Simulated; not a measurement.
# Collinear magnetic orders of MnH2O2 (Pyrochroite)

A self-consistent run ends on one state, which hangs on the start. Several orders of MnH2O2 (Pyrochroite) are therefore started and their energies compared.

Calculated with an electronic-structure code; LDA with U = 5.2 eV on Mn d; plane-wave spin-polarised DFT, collinear, default PAW files, self-consistent single point.

### Step 1. The starting structure

Symmetry: P-3m1, No. 164, trigonal system. Conventional cell: a = 3.250 Å, b = 3.250 Å, c = 4.480 Å, α = 90.00°, β = 90.00°, γ = 120.00°. Nearest to Mn lie 6 O at 2.13 Å. Nearest to H lie 1 O at 0.99 Å. Nearest to O lie 1 H at 0.99 Å and 3 Mn at 2.13 Å. Farther neighbours and most contacts between anions are not listed.

Structure file:

```cif
data_structure
_symmetry_space_group_name_H-M 'P 1'
_symmetry_Int_Tables_number 1
_cell_length_a 3.2500
_cell_length_b 3.2500
_cell_length_c 4.4800
_cell_angle_alpha 90.000
_cell_angle_beta 90.000
_cell_angle_gamma 120.000
_cell_volume 40.98
loop_
_atom_site_label
_atom_site_type_symbol
_atom_site_fract_x
_atom_site_fract_y
_atom_site_fract_z
_atom_site_occupancy
Mn1 Mn 0.00000 0.00000 0.00000 1
H2 H 0.33333 0.66667 0.44600 1
H3 H 0.66667 0.33333 0.55400 1
O4 O 0.33333 0.66667 0.22600 1
O5 O 0.66667 0.33333 0.77400 1
```

### Step 2. Run 1 (ferro +)

The density is converged from the given moments; the state reached depends on that start.

All moments start parallel, the simplest order.

input.yaml reads:

```yaml
crystal:
  lattice:
    - [3.25, 0.0, 0.0]
    - [-1.625, 2.8145825623, 0.0]
    - [0.0, 0.0, 4.48]
  atoms:
    - { symbol: Mn, position: [0.0, 0.0, 0.0], spin: 4.5 }
    - { symbol: H, position: [0.3333333333, 0.6666666667, 0.446] }
    - { symbol: H, position: [0.6666666667, 0.3333333333, 0.554] }
    - { symbol: O, position: [0.3333333333, 0.6666666667, 0.226] }
    - { symbol: O, position: [0.6666666667, 0.3333333333, 0.774] }
magnetization:
  spin_polarized: true
kpoints:
  mp_grid: { grid: [12, 12, 8] }
hamiltonian:
  xc: lda
  hubbard:
    sites: [{ species: Mn, l: d, u_eff: 5.2 }]
    projectors: ortho-atomic
scf:
  occupations: { method: fermi_dirac, width: 0.02 }
checkpoint:
  write: ground.run
  compress: false
  write_wavefunctions: false
  write_every: 100000
```

Launch:

```
> dft run input.yaml --threads 4 --pin off --max-ram 8192MiB --backend cpu --events-out ev --progress --plain --runs-dir out
```

Numbers of over 12 decimals in the logs are rounded to 6 here.

The log of the run:

```text
Engine: dft, x86_64-unknown-linux-gnu
Pseudopotentials: kind: paw
Pseudopotential: Mn, paw, valence charge 15, recommended cutoff 420 eV (normal), Mn.paw
Pseudopotential: H, paw, valence charge 1, recommended cutoff 420 eV (normal), H.paw
Pseudopotential: O, paw, valence charge 6, recommended cutoff 420 eV (normal), O.paw
Functional definition: SPW92
  exchange = slater_x
  correlation = pw_c
Crystal: 5 atoms, lattice volume = 40.980 Å³
Basis set: ecut = 420 eV, 795 PW (Γ)
Bands: 22, of which v1, the nominal top of the filled ones, is band 15 counted from 1 (14 counted from 0)
Symmetry: 12 space group operations
Space group: P-3m1 (ITA 164), of the structure as read, at distance tolerance 3.4e-5 Å
Magnetic group: BNS 164.85 (UNI 1315), of the structure as read, at distance tolerance 3.4e-5 Å
k-points: 131 of 1152
Non-local potential: Mn, projectors of the file, l = 0: 3, l = 1: 2, l = 2: 3, l = 3: 1
Non-local potential: H, projectors of the file, l = 0: 2, l = 1: 1
Non-local potential: O, projectors of the file, l = 0: 2, l = 1: 2, l = 2: 1
PAW form: soft (Blöchl's): semilocal exchange-correlation on the pseudo side does not see the compensation charge
PAW frozen core: Mn, regenerated for the run's functional, and the local potential with it (the file was generated under x = pbe(κ = 0.804, μ = 0.219515), c = pbe(β = 0.066725))
PAW frozen core: O, regenerated for the run's functional, and the local potential with it (the file was generated under x = pbe(κ = 0.804, μ = 0.219515), c = pbe(β = 0.066725))
PAW one-centre angular grid: Mn, 590 points (default); XC on 64 Gauss nodes
PAW one-centre angular grid: H, 110 points (default); XC on 64 Gauss nodes
PAW one-centre angular grid: O, 110 points (default); XC on 64 Gauss nodes
Initial density: superposition of atomic densities (chi_scale 0.1, normalization cell, long waves kept (reshape's long-wave potential 0.10 eV rms))
Starting moments: Σ|m| = 4.5 μB on 1 of 5 sites
Initial wavefunctions: pseudopotential atomic-orbital guess
Functional: x = slater, c = lda
SCF iter   1: F=—  HF=-4986.988647 eV  |F-HF|=—  |Δ(HF+E_count)|=         —  Δρ=1.20e-1 (↑1.20e-1 ↓9.29e-2)  dr2=1.90e1  dr2_m=3.32e-1  M=5.000 μB ∫|m|=5.000 μB  β_m=1.00  ethr=3.10e-3  ⟨swp⟩=5.0  Hψ=23567  notcnv=0
preconditioner: auto → none  [insulator: Δε(μ)=0.207 eV  Ē_g=14.640 eV  σ=0.020 eV  W_gap=0.98  n_scr=8 (ndim 8)  ℏωp=26.6 eV  f_vac=0.000  D(μ)=0.01/eV (n_scr^D=0)  ε∞_Penn≈4.3]
SCF iter   2: F=—  HF=-4982.219159 eV  |F-HF|=—  |Δ(HF+E_count)|=    4.77e0  Δρ=4.38e-2 (↑3.44e-2 ↓4.38e-2)  dr2=1.09e0  dr2_m=2.86e-1  M=5.000 μB ∫|m|=5.000 μB  β_m=1.00  ethr=3.10e-3  ⟨swp⟩=3.8  Hψ=15618  notcnv=0  defer=403
SCF iter   3: F=—  HF=-4981.956765 eV  |F-HF|=—  |Δ(HF+E_count)|=   2.62e-1  Δρ=1.66e-2 (↑1.66e-2 ↓1.54e-2)  dr2=1.74e-1  dr2_m=3.18e-3  M=5.000 μB ∫|m|=5.000 μB  β_m=1.00  ethr=3.10e-3  ⟨swp⟩=2.5  Hψ=10443  notcnv=0  defer=400
SCF iter   4: F=—  HF=-4982.020342 eV  |F-HF|=—  |Δ(HF+E_count)|=   6.36e-2  Δρ=9.87e-3 (↑9.87e-3 ↓9.01e-3)  dr2=4.86e-2  dr2_m=5.11e-4  M=5.000 μB ∫|m|=5.000 μB  β_m=0.30  ethr=6.01e-4  ⟨swp⟩=2.2  Hψ=8283  notcnv=0  defer=400
Mixer restart at iter 4: flushing history
spin-set hold released at iteration 4 (site moments contracting): the magnetisation degrees of freedom join the quasi-Newton model from the next iteration; the mixer history was flushed
SCF iter   5: F=—  HF=-4982.057873 eV  |F-HF|=—  |Δ(HF+E_count)|=   3.75e-2  Δρ=6.49e-3 (↑6.49e-3 ↓5.95e-3)  dr2=2.11e-2  dr2_m=3.40e-4  M=5.000 μB ∫|m|=5.000 μB  β_m=0.62  ethr=1.67e-4  ⟨swp⟩=2.0  Hψ=6899  notcnv=0  defer=400
SCF iter   6: F=—  HF=-4982.100835 eV  |F-HF|=—  |Δ(HF+E_count)|=   4.30e-2  Δρ=2.19e-3 (↑2.19e-3 ↓1.57e-3)  dr2=4.33e-3  dr2_m=5.09e-5  M=5.000 μB ∫|m|=5.000 μB  β_m=0.54  ethr=7.27e-5  ⟨swp⟩=2.8  Hψ=10550  notcnv=0  defer=400
SCF iter   7: F=—  HF=-4982.099789 eV  |F-HF|=—  |Δ(HF+E_count)|=   1.05e-3  Δρ=6.59e-4 (↑2.85e-4 ↓6.59e-4)  dr2=2.22e-4  dr2_m=3.29e-5  M=5.000 μB ∫|m|=5.000 μB  β_m=0.64  ethr=1.49e-5  ⟨swp⟩=2.1  Hψ=9491  notcnv=0  defer=400
SCF iter   8: F=—  HF=-4982.099830 eV  |F-HF|=—  |Δ(HF+E_count)|=   4.16e-5  Δρ=2.42e-4 (↑2.42e-4 ↓1.28e-4)  dr2=3.44e-5  dr2_m=7.21e-6  M=5.000 μB ∫|m|=5.000 μB  β_m=0.54  ethr=7.67e-7  ⟨swp⟩=2.2  Hψ=8371  notcnv=0  defer=400
SCF iter   9: F=—  HF=-4982.099817 eV  |F-HF|=—  |Δ(HF+E_count)|=   1.34e-5  Δρ=6.55e-5 (↑5.98e-5 ↓6.55e-5)  dr2=5.73e-7  dr2_m=1.16e-6  M=5.000 μB ∫|m|=5.000 μB  β_m=0.61  ethr=1.19e-7  ⟨swp⟩=2.0  Hψ=10048  notcnv=0  defer=400
SCF iter  10: F=—  HF=-4982.099817 eV  |F-HF|=—  |Δ(HF+E_count)|=   3.16e-7  Δρ=2.79e-5 (↑2.55e-5 ↓2.79e-5)  dr2=2.24e-8  dr2_m=2.61e-7  M=5.000 μB ∫|m|=5.000 μB  β_m=0.79  ethr=3.45e-10  ⟨swp⟩=3.1  Hψ=12944  notcnv=0
iter 11 met the thresholds in force, and the SCF goes on: an eigenvalue changes by 0.13 meV, over its tolerance of 0.06 meV (output.eigenvalues, Limitations)
SCF iter  11: F=-4982.099817 eV  HF=-4982.099817 eV  |F-HF|=3.15e-8  |Δ(HF+E_count)|=   1.25e-7  Δρ=8.36e-6 (↑8.36e-6 ↓4.58e-6)  dr2=3.81e-8  dr2_m=1.03e-8  M=5.000 μB ∫|m|=5.000 μB  β_m=0.73  ethr=7.73e-11  ⟨swp⟩=3.0  Hψ=12758  notcnv=0
SCF iter  12: F=-4982.099817 eV  HF=-4982.099817 eV  |F-HF|=7.00e-11  |Δ(HF+E_count)|=   2.63e-9  Δρ=1.31e-6 (↑1.17e-6 ↓1.31e-6)  dr2=2.00e-10  dr2_m=5.12e-10  M=5.000 μB ∫|m|=5.000 μB  ethr=7.73e-11  ⟨swp⟩=1.0  Hψ=15567  notcnv=0
SCF 1 converged in 12 iterations: F = -4982.099817 eV  dr2 = 2.00e-10
  greatest PAW one-centre occupation: 1.006 electrons in one spin orbital (limit 2), on the Mn atom at site 0 (counted from 0), in its partial waves of l = 1
SCF converged after 12 iterations
an eigenvalue changed by more than its tolerance at an iteration that met the thresholds in force, so the SCF went on 1 time: the last check found none over its tolerance
Magnetization: 5.0000 μB (17.0000 up, 12.0000 down)
Absolute magnetization: 5.0000 μB (∫|ρ↑−ρ↓|, with the PAW one-centre terms)
Spin contamination: 0.0042 ħ² per cell (⟨S²⟩ above its minimum at these occupations)
Per-site moments (μB) at R_I (Å): [(4.193325, 0.879501), (0.00377475, 0.406560), (0.00377475, 0.406560), (0.031242, 0.406560), (0.031242, 0.406560)]
Free energy (F): -4982.099817 eV
Harris-Foulkes:  -4982.099817 eV  (|F-HF|=7.00e-11)
Internal energy: -4982.099817 eV  (E = F + TS)
E sigma→0 (E₀):  -4982.099817 eV
Fermi energy:    8.184152 eV
--- Per-component energies (eV) ---
  E_band       = -372.962922
  E_kinetic    = 676.196402
  E_local      = -3330.845887  (includes V_loc(G=0)·N_el)
  E_nonlocal   = 363.281231
  E_hartree    = 1332.834354
  E_xc         = -271.728620
  E_vxc        = -349.883535  (∫ρ·V_xc dr)
  E_hubbard    = 0.708298  (on-site DFT+U / exact-exchange correction)
  E_vhub       = -12.239316  (the Hubbard potential's part of the band-sum identity)
  E_paw        = -1546.039700  (= ΣΔE_a)
  E_vpaw       = -385.143406  (= ΣTr[D̂ρ^β])
  E_aug_tail   = 0.002802  (compensation charges beyond the density's cutoff)
  E_ewald      = -2207.086494
  E_core_change = 0.577796  (= ΣΔE_core)
  E_smearing   = -0.000000  (= −TS)
  E_closure    = -0.000000  (closes the sum)
  Σ components = -4982.099817   (vs F -4982.099817, Δ=0.00e0)
Occupation matrices written to <dir>
```

The job ended after 2.4 s (4 threads of Intel Xeon 6975P-C (Granite Rapids), shared host; peak memory 0.55 GiB; 8.3 s of CPU time).

In the SCF lines HF is the Harris–Foulkes energy and dr2 the Hartree energy of the density residual, in eV; the loop may stop once dr2 is under the threshold and the program's other checks hold. Hψ counts applications of the Hamiltonian.

Site moment by atom:

```csv
atom,site moment (μB)
Mn1,4.19
H2,0.00
H3,0.00
O4,0.03
O5,0.03
```

The run ends ferromagnetic, with moments up to 4.19 μB.

### Step 3. Run 2 (antiferro q=(0,1/2,0) +−)

Wavevectors q are in fractions of the reciprocal vectors of the first cell as typed.

Now an order with opposed moments, at the same cutoff and smearing.

To compare like with like, the orbital state of the lowest run so far is carried over.

The cell is doubled to 10 atoms to hold this order.

input.yaml reads:

```yaml
crystal:
  lattice:
    - [3.25, 0.0, 0.0]
    - [-3.25, 5.6291651246, 0.0]
    - [0.0, 0.0, 4.48]
  atoms:
    - { symbol: Mn, position: [0.0, 0.0, 0.0], spin: 4.5 }
    - { symbol: Mn, position: [0.0, 0.5, 0.0], spin: -4.5 }
    - { symbol: H, position: [0.3333333333, 0.3333333334, 0.446] }
    - { symbol: H, position: [0.3333333333, 0.8333333333, 0.446] }
    - { symbol: H, position: [0.6666666667, 0.1666666666, 0.554] }
    - { symbol: H, position: [0.6666666667, 0.6666666666, 0.554] }
    - { symbol: O, position: [0.3333333333, 0.3333333334, 0.226] }
    - { symbol: O, position: [0.3333333333, 0.8333333333, 0.226] }
    - { symbol: O, position: [0.6666666667, 0.1666666666, 0.774] }
    - { symbol: O, position: [0.6666666667, 0.6666666666, 0.774] }
magnetization:
  spin_polarized: true
kpoints:
  mp_grid: { grid: [12, 6, 8] }
hamiltonian:
  xc: lda
  hubbard:
    occupation_matrices:
      a0_more:
        matrix:
          - [0.9955, 0.0, 0.0, 0.0, 0.0]
          - [0.0, 0.9963, 0.0, 0.0, -0.0023]
          - [0.0, 0.0, 0.9963, -0.0023, 0.0]
          - [0.0, 0.0, -0.0023, 0.995, 0.0]
          - [0.0, -0.0023, 0.0, 0.0, 0.995]
      a0_less:
        matrix:
          - [0.0146, 0.0, 0.0, 0.0, 0.0]
          - [0.0, 0.0717, 0.0, 0.0, 0.0378]
          - [0.0, 0.0, 0.0717, 0.0378, 0.0]
          - [0.0, 0.0, 0.0378, 0.0579, 0.0]
          - [0.0, 0.0378, 0.0, 0.0, 0.0579]
    sites:
      - { site: 0, l: d, u_eff: 5.2, starting_ns: [{ spin: up, occupation_matrix: a0_more }, { spin: down, occupation_matrix: a0_less }] }
      - { site: 1, l: d, u_eff: 5.2, starting_ns: [{ spin: up, occupation_matrix: a0_less }, { spin: down, occupation_matrix: a0_more }] }
    projectors: ortho-atomic
scf:
  occupations: { method: fermi_dirac, width: 0.02 }
  lower_state_search: "off"
checkpoint:
  write: ground.run
  compress: false
  write_wavefunctions: false
  write_every: 100000
```

The log of the run:

```text
[...]
Crystal: 10 atoms, lattice volume = 81.961 Å³
Basis set: ecut = 420 eV, 1607 PW (Γ)
Bands: 44, of which v1, the nominal top of the filled ones, is band 29 counted from 1 (28 counted from 0)
Symmetry: 4 space group operations
[...]
k-points: 176 of 576
[...]
Starting moments: Σ|m| = 9 μB on 2 of 10 sites
Starting magnetic order: antiferromagnet; a translation exchanges its spin sublattices: spin-degenerate at every k-point
[...]
the translation (0, 0.5, 0) carries every atom to within crystal.symmetry.tolerance of an atom of its element with the starting moment reversed, but both spin channels are solved: the dense FFT box has an odd point count along it
SCF iter   1: F=—  HF=-9974.539972 eV  |F-HF|=—  |Δ(HF+E_count)|=         —  Δρ=1.11e-1 (↑1.11e-1 ↓1.11e-1)  dr2=4.37e1  dr2_m=2.15e-1  M=0.000 μB ∫|m|=8.742 μB  β_m=1.00  ethr=3.10e-3  ⟨swp⟩=6.0  Hψ=58753  notcnv=0  defer=83
[...]
spin=Collinear: Resta preconditioning applied to the charge; magnetization (m = ρ↑ − ρ↓) channel mixes plain (no charge-response kernel on spin).
SCF iter   2: F=—  HF=-9966.549561 eV  |F-HF|=—  |Δ(HF+E_count)|=    7.99e0  Δρ=5.51e-2 (↑5.51e-2 ↓5.51e-2)  dr2=7.34e0  dr2_m=1.20e0  M=0.000 μB ∫|m|=9.555 μB  β_m=1.00  ethr=3.10e-3  ⟨swp⟩=3.3  Hψ=34032  notcnv=0  defer=2636
[...]
SCF iter  12: F=-9964.206087 eV  HF=-9964.206087 eV  |F-HF|=2.76e-9  |Δ(HF+E_count)|=   4.63e-8  Δρ=2.11e-6 (↑2.11e-6 ↓2.11e-6)  dr2=1.29e-8  dr2_m=3.88e-10  M=0.000 μB ∫|m|=9.657 μB  ethr=1.72e-10  ⟨swp⟩=3.0  Hψ=30966  notcnv=0
SCF 1 converged in 12 iterations: F = -9964.206087 eV  dr2 = 1.29e-8
[...]
SCF converged after 12 iterations
Magnetization: 0.0000 μB (29.0000 up, 29.0000 down)
Absolute magnetization: 9.6579 μB (∫|ρ↑−ρ↓|, with the PAW one-centre terms)
[...]
Per-site moments (μB) at R_I (Å): [(4.186055, 0.879501), (-4.186055, 0.879501), (-0.000971005, 0.406560), (0.000971005, 0.406560), (0.000971005, 0.406560), (-0.000971005, 0.406560), (-0.00856577, 0.406560), (0.00856578, 0.406560), (0.00856578, 0.406560), (-0.00856577, 0.406560)]
Free energy (F): -9964.206087 eV
[...]
Internal energy: -9964.206087 eV  (E = F + TS)
E sigma→0 (E₀):  -9964.206087 eV
Fermi energy:    8.171699 eV
[...]
--- Specified on-site occupations, and those of the state reported ---
  electrons in the specified blocks: 10.5038 specified, 10.5081 found
  site 1 (l=d) ↑: largest change of an orbital's occupation 0.0026; electrons 0.2738 specified, 0.2776 found; spectral distance 0.0021
  site 0 (l=d) ↓: largest change of an orbital's occupation 0.0026; electrons 0.2738 specified, 0.2776 found; spectral distance 0.0021
[...]
Occupation matrices written to <dir>
```

Run time: 9.8 s. Hardware: 4 threads; peak memory 1.3 GiB.

Site moment by atom:

```
atom  site moment (μB)
 Mn1              4.19
 Mn2             -4.19
  H3              0.00
  H4              0.00
  H5              0.00
  H6              0.00
  O7             -0.01
  O8              0.01
  O9              0.01
 O10             -0.01
```

The run ends antiferromagnetic, with moments up to 4.19 μB, 0.645 meV an atom below the first run in free energy.

### Step 4. Run 3 (antiferro q=(0,0,1/2) +−)

A self-consistent run from these starting moments shows which magnetic state they lead to.

To compare like with like, the orbital state of the lowest run so far is carried over.

This order needs a doubled cell of 10 atoms.

This run holds the same structure in another cell (b 6.500 → 3.250 Å, c 4.480 → 8.960 Å).

input.yaml reads:

```yaml
crystal:
  lattice:
    - [3.25, 0.0, 0.0]
    - [-1.625, 2.8145825623, 0.0]
    - [0.0, 0.0, 8.96]
  atoms:
    - { symbol: Mn, position: [0.0, 0.0, 0.0], spin: 4.5 }
    - { symbol: Mn, position: [0.0, 0.0, 0.5], spin: -4.5 }
    - { symbol: H, position: [0.3333333333, 0.6666666667, 0.223] }
    - { symbol: H, position: [0.3333333333, 0.6666666667, 0.723] }
    - { symbol: H, position: [0.6666666667, 0.3333333333, 0.277] }
    - { symbol: H, position: [0.6666666667, 0.3333333333, 0.777] }
    - { symbol: O, position: [0.3333333333, 0.6666666667, 0.113] }
    - { symbol: O, position: [0.3333333333, 0.6666666667, 0.613] }
    - { symbol: O, position: [0.6666666667, 0.3333333333, 0.387] }
    - { symbol: O, position: [0.6666666667, 0.3333333333, 0.887] }
magnetization:
  spin_polarized: true
kpoints:
  mp_grid: { grid: [12, 12, 4] }
hamiltonian:
  xc: lda
  hubbard:
    occupation_matrices:
      a0_more:
        matrix:
          - [0.9952, 0.0, 0.0003, 0.0, 0.0]
          - [0.0, 0.9954, 0.0, 0.0, -0.0021]
          - [0.0003, 0.0, 0.9961, -0.0021, 0.0]
          - [0.0, 0.0, -0.0021, 0.9949, 0.0]
          - [0.0, -0.0021, 0.0, 0.0, 0.9949]
      a0_less:
        matrix:
          - [0.0154, 0.0, -0.0007, -0.0002, 0.0]
          - [0.0, 0.0742, 0.0, 0.0, 0.0375]
          - [-0.0007, 0.0, 0.0718, 0.0376, 0.0]
          - [-0.0002, 0.0, 0.0376, 0.0581, 0.0]
          - [0.0, 0.0375, 0.0, 0.0, 0.0581]
    sites:
      - { site: 0, l: d, u_eff: 5.2, starting_ns: [{ spin: up, occupation_matrix: a0_more }, { spin: down, occupation_matrix: a0_less }] }
      - { site: 1, l: d, u_eff: 5.2, starting_ns: [{ spin: up, occupation_matrix: a0_less }, { spin: down, occupation_matrix: a0_more }] }
    projectors: ortho-atomic
scf:
  occupations: { method: fermi_dirac, width: 0.02 }
  lower_state_search: "off"
checkpoint:
  write: ground.run
  compress: false
  write_wavefunctions: false
  write_every: 100000
```

The log of the run:

```text
[...]
Free energy (F): -9964.202023 eV
[...]
Internal energy: -9964.202023 eV  (E = F + TS)
E sigma→0 (E₀):  -9964.202023 eV
Fermi energy:    8.243505 eV
[...]
--- Specified on-site occupations, and those of the state reported ---
  electrons in the specified blocks: 10.5082 specified, 10.5052 found
[...]
Occupation matrices written to <dir>
[key lines of the parts left out:]
SCF converged after 12 iterations
Magnetization: 0.0000 μB (29.0000 up, 29.0000 down)
```

Elapsed: 5.2 s, on 4 threads; peak memory 1.1 GiB.

Site moment by atom:

```csv
atom,site moment (μB)
Mn1,4.19
Mn2,-4.19
H3,0.00
H4,0.00
H5,0.00
H6,0.00
O7,0.03
O8,-0.03
O9,-0.03
O10,0.03
```

The run ends antiferromagnetic, with moments up to 4.19 μB, 0.239 meV an atom below the first run in free energy.

[end of part 1 of 2]

[Logs and program files are shortened in this print: banners, set-up blocks, solver, clock and traceback lines can be left out without a mark of their own.]

[Logs are printed without paths, hosts, clocks, repeated set-up lines and the standing remarks that a program may print on its own settings, such as how far it seeks lower states.]

[Hosts, paths, dates, database ids (printed as entryN), source tags and the programs' standing remarks are cut or masked in the printed files.]

[Where a cell is said to come from a database of computed structures, the database is the Materials Project.]
